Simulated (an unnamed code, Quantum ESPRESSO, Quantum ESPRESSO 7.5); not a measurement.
# Work function of Mg(0001), 6 layers

Wanted: work functions and the surface dipole of Mg(0001), 6 layers at several levels.

Calculated with Quantum ESPRESSO 7.5; plane-wave DFT, PBE, GBRV ultrasoft pseudopotentials (geometry and cross-check by the unnamed code with PAW datasets; geometry under PBE).

**What experiment says.**

“Anisotropic work function of elemental crystals” (2019, arxiv:1902.07811) quotes from earlier work for Mg (polycrystalline sample, no single face): work function, loosely compared (polycrystalline sample, no single face) 3.66 eV.

Report form: the programs' logs are mostly left out.

## Step 1: The starting structure

The cell holds 6 atoms: 6 Mg. Cell: a = 3.210 Å, b = 3.210 Å, c = 29.033 Å, α = 90.0°, β = 90.0°, γ = 60.0°. It derives from Mg. Vacuum lies along c.

Coordinates:

```cif
data_structure
_symmetry_space_group_name_H-M 'P 1'
_symmetry_Int_Tables_number 1
_cell_length_a 3.2100
_cell_length_b 3.2100
_cell_length_c 29.0326
_cell_angle_alpha 90.000
_cell_angle_beta 90.000
_cell_angle_gamma 60.000
_cell_volume 259.08
loop_
_atom_site_label
_atom_site_type_symbol
_atom_site_fract_x
_atom_site_fract_y
_atom_site_fract_z
_atom_site_occupancy
Mg1 Mg 0.66667 0.66667 0.27555 1
Mg2 Mg 0.00000 0.00000 0.36533 1
Mg3 Mg 0.66667 0.66667 0.45511 1
Mg4 Mg 0.00000 0.00000 0.54489 1
Mg5 Mg 0.66667 0.66667 0.63467 1
Mg6 Mg 0.00000 0.00000 0.72445 1
```

## Step 2: Relaxation with the unnamed code

A relaxation in the unnamed code fixes the structure of this slab for the runs on it.

input.yaml

```yaml
crystal:
  lattice:
    - [3.21, 0.0, 0.0]
    - [1.605, 2.7799415461, 0.0]
    - [0.0, 0.0, 29.0326]
  atoms:
    - { symbol: Mg, position: [0.6666666667, 0.6666666667, 0.2755523102] }
    - { symbol: Mg, position: [0.0, 0.0, 0.3653313861] }
    - { symbol: Mg, position: [0.6666666667, 0.6666666667, 0.455110462] }
    - { symbol: Mg, position: [0.0, 0.0, 0.544889538] }
    - { symbol: Mg, position: [0.6666666667, 0.6666666667, 0.6346686139] }
    - { symbol: Mg, position: [0.0, 0.0, 0.7244476898] }
kpoints:
  mp_grid: { grid: [12, 12, 1] }
hamiltonian:
  xc: pbe
scf:
  occupations: { method: fermi_dirac, width: 0.1 }
  convergence: { dr2_threshold: 1.0e-08 }
efield:
  axis: 3
  dipole_correction: true
  ramp_position: 0.97
  ramp_width: 0.04
relax:
  f_tol: 0.01
  constraints: [{ sites: [2, 3] }]
output:
  write_potential: true
  write_density: true
  volumetric_format: npy
```

Started as:

```console
dft run input.yaml --threads 4 --pin off --max-ram 8192MiB --backend cpu --events-out ev --progress --plain --runs-dir out
```

It took 5 s on 4 threads of AMD EPYC 9R14 (Zen 4), shared host; peak memory 0.64 GiB; 15 s of CPU time.

The steps of the relaxation:

| step | energy less that of the first step (eV) | largest force component (eV/Å) |
| --- | --- | --- |
| 1 | 0.0000 | 0.0565 |
| 2 | -0.0013 | 0.0083 |

The atoms that moved most (Å):

| atom | dx | dy | dz | length |
| --- | --- | --- | --- | --- |
| Mg5 | 0.000 | 0.000 | -0.024 | 0.024 |
| Mg2 | 0.000 | 0.000 | 0.024 | 0.024 |
| Mg6 | 0.000 | 0.000 | -0.012 | 0.012 |
| Mg1 | 0.000 | 0.000 | 0.012 | 0.012 |

The relaxed structure:

```xyz
6
Lattice="3.2100 0.0000 0.0000 1.6050 2.7799 0.0000 0.0000 0.0000 29.0326" Properties=species:S:1:pos:R:3
Mg    3.2100    1.8533    8.0118
Mg    0.0000    0.0000   10.6309
Mg    3.2100    1.8533   13.2130
Mg    0.0000    0.0000   15.8196
Mg    3.2100    1.8533   18.4017
Mg    0.0000    0.0000   21.0208
```

 Held were the atoms numbered 3 and 4; the forces quoted are those on the free ones.

Numbers from this step:

| Item | Value |
| --- | --- |
| free energy | -11542.2312 eV |
| energy at zero smearing | -11542.1795 eV |
| smearing term TS | 0.1035 eV |
| Fermi energy | 1.312 eV |
| symmetry operations | 6 |
| work function of the upper face | 3.714 eV |
| work function of the lower face | 3.714 eV |
| dipole along the normal | 1.39e-6 e·Å |

## Step 3: Ground state

The work function is the vacuum level less the Fermi level, so the run needs a vacuum wide enough for a flat potential.

Level of this step: plane-wave DFT, PBE, GBRV ultrasoft pseudopotentials (Quantum ESPRESSO 7.5).

scf.in

```
&control
  prefix = 'scf'
  outdir = './out'
  pseudo_dir = './pseudo'
  calculation = 'scf'
  tprnfor = .true.
/
&system
  ibrav = 0
  nat = 6
  ntyp = 1
  ecutwfc = 40
  ecutrho = 200
  occupations = 'smearing'
  smearing = 'mv'
  degauss = 0.02
/
&electrons
  conv_thr = 1e-07
  mixing_beta = 0.4
  electron_maxstep = 120
  mixing_mode = 'local-TF'
/
ATOMIC_SPECIES
  Mg  24.3050  mg_pbe_v1.4.uspp.F.UPF
CELL_PARAMETERS angstrom
  3.20999999997226 0.00000000000000 0.00000000000000
  1.60499999998613 2.77994154612402 0.00000000000000
  0.00000000000000 0.00000000000000 29.03260000000000
ATOMIC_POSITIONS crystal
  Mg  0.666666666667 0.666666666667 0.275960190193
  Mg  -0.000000000000 0.000000000000 0.366171766979
  Mg  0.666666666667 0.666666666667 0.455110462000
  Mg  0.000000000000 0.000000000000 0.544889538000
  Mg  0.666666666667 0.666666666667 0.633828224912
  Mg  -0.000000000000 0.000000000000 0.724039795816
K_POINTS automatic
  12 12 1 0 0 0
```

Started as:

```console
OMP_NUM_THREADS=1 mpirun -n 4 pw.x -nk 4 -in scf.in > scf.out
```

Numbers from this step:

| Quantity | Value |
| --- | --- |
| free energy | -10230.0678 eV |
| Fermi energy | 1.190 eV |

The run needed 12 iterations to bring the estimated error under 1e-07 Ry; the largest force on any atom, held or free, is 0.06 eV/Å.

## Step 4: Electrostatic potential

The vacuum level is read from the electrostatic potential (plot_num = 11), averaged over planes.

pot.in

```
&inputpp
  prefix = 'scf'
  outdir = './out'
  filplot = 'pot.dat'
  plot_num = 11
/
```

Started as:

```console
OMP_NUM_THREADS=1 mpirun -n 4 pp.x -in pot.in > pot.out
```

Read from the output:

```
work function of the upper face                                       : 3.712 eV
slope of the potential above                                          : 7.98e-4 eV/Å
upper vacuum line continued to the top atoms, over the Fermi level    : 3.708 eV
work function of the lower face                                       : 3.712 eV
slope of the potential below                                          : -4.73e-4 eV/Å
lower vacuum line continued to the bottom atoms, over the Fermi level : 3.709 eV
```

The potential energy, planar mean oscillates, so the rows of the table below give means over windows of 2.61 Å about each position, cut where the curve ends. Its maxima inside the range that stand out by 2 % of the span (Å: eV): 9.3: 0.993, 12.0: 0.927, 14.5: 1.04, 17.1: 0.927, 19.7: 0.993. Its minima: 8.0: -10.9, 10.7: -10.8, 13.2: -10.9, 15.8: -10.9, 18.3: -10.8, 21.0: -10.9.

Electrostatic potential energy of an electron; zero at the Fermi level. Table of potential energy, planar mean by z; means over each step:

z (Å), potential energy, planar mean (eV) and a bar from the least value:
```
     1.30        3.7 ##############################
     3.92        3.7 ##############################
     6.53        0.6 ##################
     9.14       -3.7 #
    11.75       -3.9 
    14.36       -3.8 #
    16.97       -3.9 
    19.58       -3.7 #
    22.19       -1.1 ###########
    24.80        3.7 ##############################
    27.41        3.7 ##############################
```

Electrostatic potential energy in the ca plane at fractional y = 0.000, with atoms of Mg within 0.2 Å of it. With pseudopotentials it is smooth inside the atoms' cores, unlike the true potential.

Values in eV, 5 rows by 16 columns, each cell a mean:
```
-31 -18   1   1   0 -24 -25   0   1   1 -17 -32  -1   3   4   4
 -4  -2   0  -4   0  -3  -3   0  -4   0  -2  -4   2   3   4   4
  0   1  -1  -6   0   1   1   0  -6  -1   1   0   3   4   4   4
 -9  -5   0  -2   0  -7  -7   0  -2   0  -5  -9   1   3   4   4
-40 -25   1   2   0 -32 -33   0   2   1 -23 -42  -2   3   4   4
```
Columns run along c (16.0 Å, from fractional 0.35 to 0.90 of the cell; values clipped at the 3rd and 97th percentile), rows up along a (3.2 Å). Atoms in or near the plane, at fractional coordinates: Mg at (0.37, 0.00), Mg at (0.54, 0.00), Mg at (0.72, 0.00).

The vacuum is flat to 0.8 meV/Å, so its level is well defined. Inside the slab the curve depends on the local part of the pseudopotentials; only the vacuum level has a meaning of its own.

## Step 5: Planar and running averages

average.x takes the planar mean and smooths it over a window of one repeat.

avg.in

```
1
pot.dat
1.0
446
3
4.9256089384
```

Started as:

```console
OMP_NUM_THREADS=1 average.x < avg.in > avg.out
```

Numbers from this step:

* average.x's running mean inside the slab, on the run's own zero: -2.590 eV
* mean potential by an exact Fourier window inside the slab, on the run's own zero: -2.590 eV

The potential energy (planar mean) oscillates, so the rows of the table below give means over windows of 2.6 Å about each position, cut where the curve ends. Its maxima inside the range that stand out by 2 % of the span (Å: eV): 9.3: 0.999, 11.9: 0.939, 14.5: 1.04, 17.1: 0.939, 19.7: 0.999. Its minima: 8.0: -10.9, 10.6: -10.9, 13.2: -10.9, 15.8: -10.9, 18.4: -10.9, 21.0: -10.9.

Electrostatic potential energy of an electron; zero at the Fermi level; window 2.6065 Å. Potential energy against z; means over each step:

| z (Å) | planar mean (eV) | running mean (eV) |
| --- | --- | --- |
| 1.30 | 3.71 | 3.71 |
| 3.90 | 3.70 | 3.67 |
| 6.50 | 0.793 | 0.285 |
| 9.10 | -3.71 | -3.74 |
| 11.70 | -3.84 | -3.81 |
| 14.30 | -3.73 | -3.75 |
| 16.90 | -3.85 | -3.81 |
| 19.50 | -3.70 | -3.75 |
| 22.10 | -1.52 | -0.897 |
| 24.70 | 3.68 | 3.62 |
| 27.30 | 3.71 | 3.71 |

Where the running mean is not flat inside, average.x's window, rounded to the grid, doesn't match the spacings there.

## Step 6: Valence density

The density shows how far the electrons spill into the vacuum.

rho.in

```
&inputpp
  prefix = 'scf'
  outdir = './out'
  filplot = 'rho.dat'
  plot_num = 0
/
```

Started as:

```console
OMP_NUM_THREADS=1 mpirun -n 4 pp.x -in rho.in > rho.out
```

Numbers from this step:

| Property | Result |
| --- | --- |
| electrons by integration | 60.00 e |

The valence density, planar mean oscillates, so the rows of the table below give means over windows of 2.55 Å about each position, cut where the curve ends. Its maxima inside the range that stand out by 2 % of the span (Å: e/Å³): 8.0: 1.70, 10.7: 1.65, 13.2: 1.69, 15.8: 1.69, 18.3: 1.65, 21.0: 1.70. Its minima: 9.3: 0.0873, 11.8: 0.0914, 14.5: 0.0903, 17.2: 0.0914, 19.7: 0.0873.

Mean over planes. Valence density, planar mean against z; means over each step:

| z (Å) | valence density, planar mean (e/Å³) |
| --- | --- |
| 1.27 | 0 |
| 3.82 | 2.7e-4 |
| 6.38 | 0.0541 |
| 8.92 | 0.429 |
| 11.47 | 0.436 |
| 14.03 | 0.434 |
| 16.57 | 0.437 |
| 19.12 | 0.435 |
| 21.67 | 0.410 |
| 24.22 | 0.00239 |
| 26.77 | 7.4e-6 |

Valence density in the ca plane at fractional y = 0.000, with atoms of Mg within 0.2 Å of it. It is the smooth field of the valence electrons, not physical close to the nuclei.

Ten steps, logarithmic in the rise over the least value, from '0' (0 e/Å³) to '9' (35 e/Å³), each cell a mean:
```
26841000000000168610000000001487200000000000
01210000000000012100000000000122000000000000
00000000000000000000000000000000000000000000
00000000000000000000000000000000000000000000
00000000000000000000000000000000000000000000
00100000000000001000000000000010000000000000
14530000000000035410000000000254100000000000
38961000000000179720000000001698300000000000
```
Columns run along c (16.0 Å, from fractional 0.35 to 0.90 of the cell), rows up along a (3.2 Å). Atoms in or near the plane, at fractional coordinates: Mg at (0.37, 0.00), Mg at (0.54, 0.00), Mg at (0.72, 0.00).

The density integrates to 60.000 electrons, as the 60 of the input ask.

## Step 7: Projected density of states

Projections on atomic orbitals tell which layers and orbitals hold the states near the zero of energy.

pdos.in

```
&projwfc
  prefix = 'scf'
  outdir = './out'
  filpdos = 'pdos'
  Emin = -6.81
  Emax = 5.19
  DeltaE = 0.1
  ngauss = 0
  degauss = 0.01
/
```

Started as:

```console
OMP_NUM_THREADS=1 mpirun -n 4 projwfc.x -in pdos.in > pdos.out
```

This step gave:

- spilling of the projection: 0.0561

Projected DOS an atom over height of the atomic layer and energy from the Fermi level. Columns are the atomic layers from the bottom up.

Values in states/eV, 22 rows by 6 columns, each cell a mean:
```
0.126 0.123 0.119 0.119 0.123 0.126
0.162 0.121 0.151 0.151 0.121 0.162
0.160 0.131 0.091 0.091 0.131 0.160
0.184 0.144 0.170 0.170 0.144 0.184
0.101 0.127 0.131 0.131 0.127 0.101
0.224 0.188 0.179 0.179 0.188 0.224
0.297 0.287 0.227 0.227 0.287 0.297
0.255 0.254 0.293 0.293 0.254 0.255
0.383 0.258 0.268 0.268 0.258 0.383
0.268 0.310 0.212 0.212 0.310 0.268
0.372 0.269 0.353 0.353 0.269 0.372
0.246 0.250 0.170 0.170 0.250 0.246
0.301 0.256 0.337 0.337 0.256 0.301
0.212 0.184 0.231 0.231 0.184 0.212
0.212 0.227 0.244 0.244 0.227 0.212
0.159 0.228 0.190 0.190 0.228 0.159
0.105 0.197 0.188 0.188 0.197 0.105
0.058 0.164 0.118 0.118 0.164 0.058
0.017 0.069 0.094 0.094 0.069 0.017
0.001 0.004 0.006 0.006 0.004 0.001
0.000 0.000 0.000 0.000 0.000 0.000
0.000 0.000 0.000 0.000 0.000 0.000
```
Columns: height of the atomic layer (Å) from 8.01 to 21.0; rows upwards: energy from the Fermi level (eV) from -8.00 to 1.40.

The atomic orbitals miss 5.6 % of the occupied states, so charges and projections are rough.

## Step 8: Self-consistent run: open boundaries by the effective screening medium

Open boundaries by another road: assume_isolated = 'esm' with bc1, the slab centred on z = 0.

esm.in

```
&control
  prefix = 'esm'
  outdir = './out'
  pseudo_dir = './pseudo'
  calculation = 'scf'
  tprnfor = .true.
/
&system
  ibrav = 0
  nat = 6
  ntyp = 1
  ecutwfc = 40
  ecutrho = 200
  occupations = 'smearing'
  smearing = 'mv'
  degauss = 0.02
  assume_isolated = 'esm'
  esm_bc = 'bc1'
/
&electrons
  conv_thr = 1e-07
  mixing_beta = 0.4
  electron_maxstep = 120
  mixing_mode = 'local-TF'
/
ATOMIC_SPECIES
  Mg  24.3050  mg_pbe_v1.4.uspp.F.UPF
CELL_PARAMETERS angstrom
  3.20999999997226 0.00000000000000 0.00000000000000
  1.60499999998613 2.77994154612402 0.00000000000000
  0.00000000000000 0.00000000000000 29.03260000000000
ATOMIC_POSITIONS crystal
  Mg  0.666666666667 0.666666666667 -0.224039802812
  Mg  -0.000000000000 0.000000000000 -0.133828226026
  Mg  0.666666666667 0.666666666667 -0.044889531004
  Mg  0.000000000000 0.000000000000 0.044889544996
  Mg  0.666666666667 0.666666666667 0.133828231908
  Mg  -0.000000000000 0.000000000000 0.224039802812
K_POINTS automatic
  12 12 1 0 0 0
```

Started as:

```console
OMP_NUM_THREADS=1 mpirun -n 4 pw.x -nk 4 -in esm.in > esm.out
```

Read from the output:

* Fermi energy: -3.715 eV
* vacuum line at the lower end of the cell, over the Fermi level: 3.715 eV
* vacuum line at the upper end of the cell, over the Fermi level: 3.715 eV

The potential energy, planar mean oscillates, so the rows of the table below give means over windows of 2.62 Å about each position, cut where the curve ends. Its maxima inside the range that stand out by 2 % of the span (Å: eV): -5.2: 0.995, -2.5: 0.930, 0.0: 1.04, 2.5: 0.930, 5.2: 0.995. Its minima: -6.5: -10.9, -3.8: -10.8, -1.3: -10.9, 1.3: -10.9, 3.8: -10.8, 6.5: -10.9.

Electrostatic potential energy of an electron; zero at the Fermi level. The potential energy, planar mean by z; means over each step:

| z (Å) | potential energy, planar mean (eV) |
| --- | --- |
| -13.21 | 3.72 |
| -10.59 | 3.70 |
| -7.97 | 0.522 |
| -5.35 | -3.74 |
| -2.73 | -3.90 |
| -0.11 | -3.77 |
| 2.51 | -3.90 |
| 5.13 | -3.74 |
| 7.75 | -0.667 |
| 10.37 | 3.69 |
| 12.99 | 3.71 |

The vacuum levels are read from the outermost 0.7 Å of the cell on either side.

The run needed 14 iterations to bring the estimated error under 1e-07 Ry; the largest force on any atom, held or free, is 0.05 eV/Å.

The upper level is 3.715 eV against 3.712 eV from the periodic run.

## Step 9: SCF with pw.x: PBEsol, PseudoDojo norm-conserving

The geometry stays; functional or pseudopotentials change.

Level of this step: plane-wave DFT, PBEsol, PseudoDojo norm-conserving pseudopotentials (Quantum ESPRESSO 7.5).

dojo-pbesol.in

```
&control
  prefix = 'dojo-pbesol'
  outdir = './out'
  pseudo_dir = './pseudo'
  calculation = 'scf'
  tprnfor = .true.
/
&system
  ibrav = 0
  nat = 6
  ntyp = 1
  ecutwfc = 76
  ecutrho = 304
  occupations = 'smearing'
  smearing = 'mv'
  degauss = 0.02
/
&electrons
  conv_thr = 1e-07
  mixing_beta = 0.4
  electron_maxstep = 120
  mixing_mode = 'local-TF'
/
ATOMIC_SPECIES
  Mg  24.3050  Mg.dojo-sr-pbesol-0.4.1-standard.upf
CELL_PARAMETERS angstrom
  3.20999999997226 0.00000000000000 0.00000000000000
  1.60499999998613 2.77994154612402 0.00000000000000
  0.00000000000000 0.00000000000000 29.03260000000000
ATOMIC_POSITIONS crystal
  Mg  0.666666666667 0.666666666667 0.275960190193
  Mg  -0.000000000000 0.000000000000 0.366171766979
  Mg  0.666666666667 0.666666666667 0.455110462000
  Mg  0.000000000000 0.000000000000 0.544889538000
  Mg  0.666666666667 0.666666666667 0.633828224912
  Mg  -0.000000000000 0.000000000000 0.724039795816
K_POINTS automatic
  12 12 1 0 0 0
```

Started as:

```console
OMP_NUM_THREADS=1 mpirun -n 4 pw.x -nk 4 -in dojo-pbesol.in > dojo-pbesol.out
```

Numbers from this step:

| Property | Result |
| --- | --- |
| free energy | -9681.9599 eV |
| Fermi energy | 1.251 eV |

## Step 10: Potential by pp.x

dojo-pbesol.pot.in

```
&inputpp
  prefix = 'dojo-pbesol'
  outdir = './out'
  filplot = 'dojo-pbesol.pot.dat'
  plot_num = 11
/
```

Started as:

```console
OMP_NUM_THREADS=1 mpirun -n 4 pp.x -in dojo-pbesol.pot.in > dojo-pbesol.pot.out
```

Numbers from this step:

```
work function of the upper face                                       : 3.758 eV
slope of the potential above                                          : 6.09e-4 eV/Å
upper vacuum line continued to the top atoms, over the Fermi level    : 3.755 eV
work function of the lower face                                       : 3.759 eV
slope of the potential below                                          : -4.11e-4 eV/Å
lower vacuum line continued to the bottom atoms, over the Fermi level : 3.756 eV
```

The upper face goes from 3.712 eV (PBE, GBRV) to 3.758 eV, a change of +0.047 eV.

## Step 11: SCF with pw.x: Wu-Cohen, GBRV ultrasoft

Level of this step: plane-wave DFT, Wu-Cohen, GBRV ultrasoft pseudopotentials made under PBE (Quantum ESPRESSO 7.5). input_dft overrides the functional of the files.

gbrv-wc.in is the input of step 9 with these lines changed:

```diff
@@ -1,3 +1,3 @@
 &control
-  prefix = 'dojo-pbesol'
+  prefix = 'gbrv-wc'
   outdir = './out'
@@ -11,4 +11,5 @@
   ntyp = 1
-  ecutwfc = 76
-  ecutrho = 304
+  ecutwfc = 40
+  ecutrho = 200
+  input_dft = 'wc'
   occupations = 'smearing'
@@ -24,3 +25,3 @@
 ATOMIC_SPECIES
-  Mg  24.3050  Mg.dojo-sr-pbesol-0.4.1-standard.upf
+  Mg  24.3050  mg_pbe_v1.4.uspp.F.UPF
 CELL_PARAMETERS angstrom
```

Started as:

```console
OMP_NUM_THREADS=1 mpirun -n 4 pw.x -nk 4 -in gbrv-wc.in > gbrv-wc.out
```

This step gave:

```
free energy  : -10218.0637 eV
Fermi energy : 1.160 eV
```

## Step 12: Potential by pp.x

gbrv-wc.pot.in

```
&inputpp
  prefix = 'gbrv-wc'
  outdir = './out'
  filplot = 'gbrv-wc.pot.dat'
  plot_num = 11
/
```

Started as:

```console
OMP_NUM_THREADS=1 mpirun -n 4 pp.x -in gbrv-wc.pot.in > gbrv-wc.pot.out
```

This step gave:

```
work function of the upper face                                       : 3.741 eV
slope of the potential above                                          : 7.58e-4 eV/Å
upper vacuum line continued to the top atoms, over the Fermi level    : 3.737 eV
work function of the lower face                                       : 3.741 eV
slope of the potential below                                          : -4.46e-4 eV/Å
lower vacuum line continued to the bottom atoms, over the Fermi level : 3.739 eV
```

The upper face goes from 3.712 eV (PBE, GBRV) to 3.741 eV, a change of +0.029 eV.

[end of part 1 of 2]

[Logs are printed without paths, hosts, clocks, repeated set-up lines and the standing remarks that a program may print on its own settings, such as how far it seeks lower states.]

[Hosts, paths, dates, database ids (printed as entryN), source tags and the programs' standing remarks are cut or masked in the printed files.]

[Maps of the electrostatic potential energy from the unnamed code leave out the sawtooth potential of an applied field or a dipole correction, so their vacuum need not be flat; planar profiles and work functions include it.]
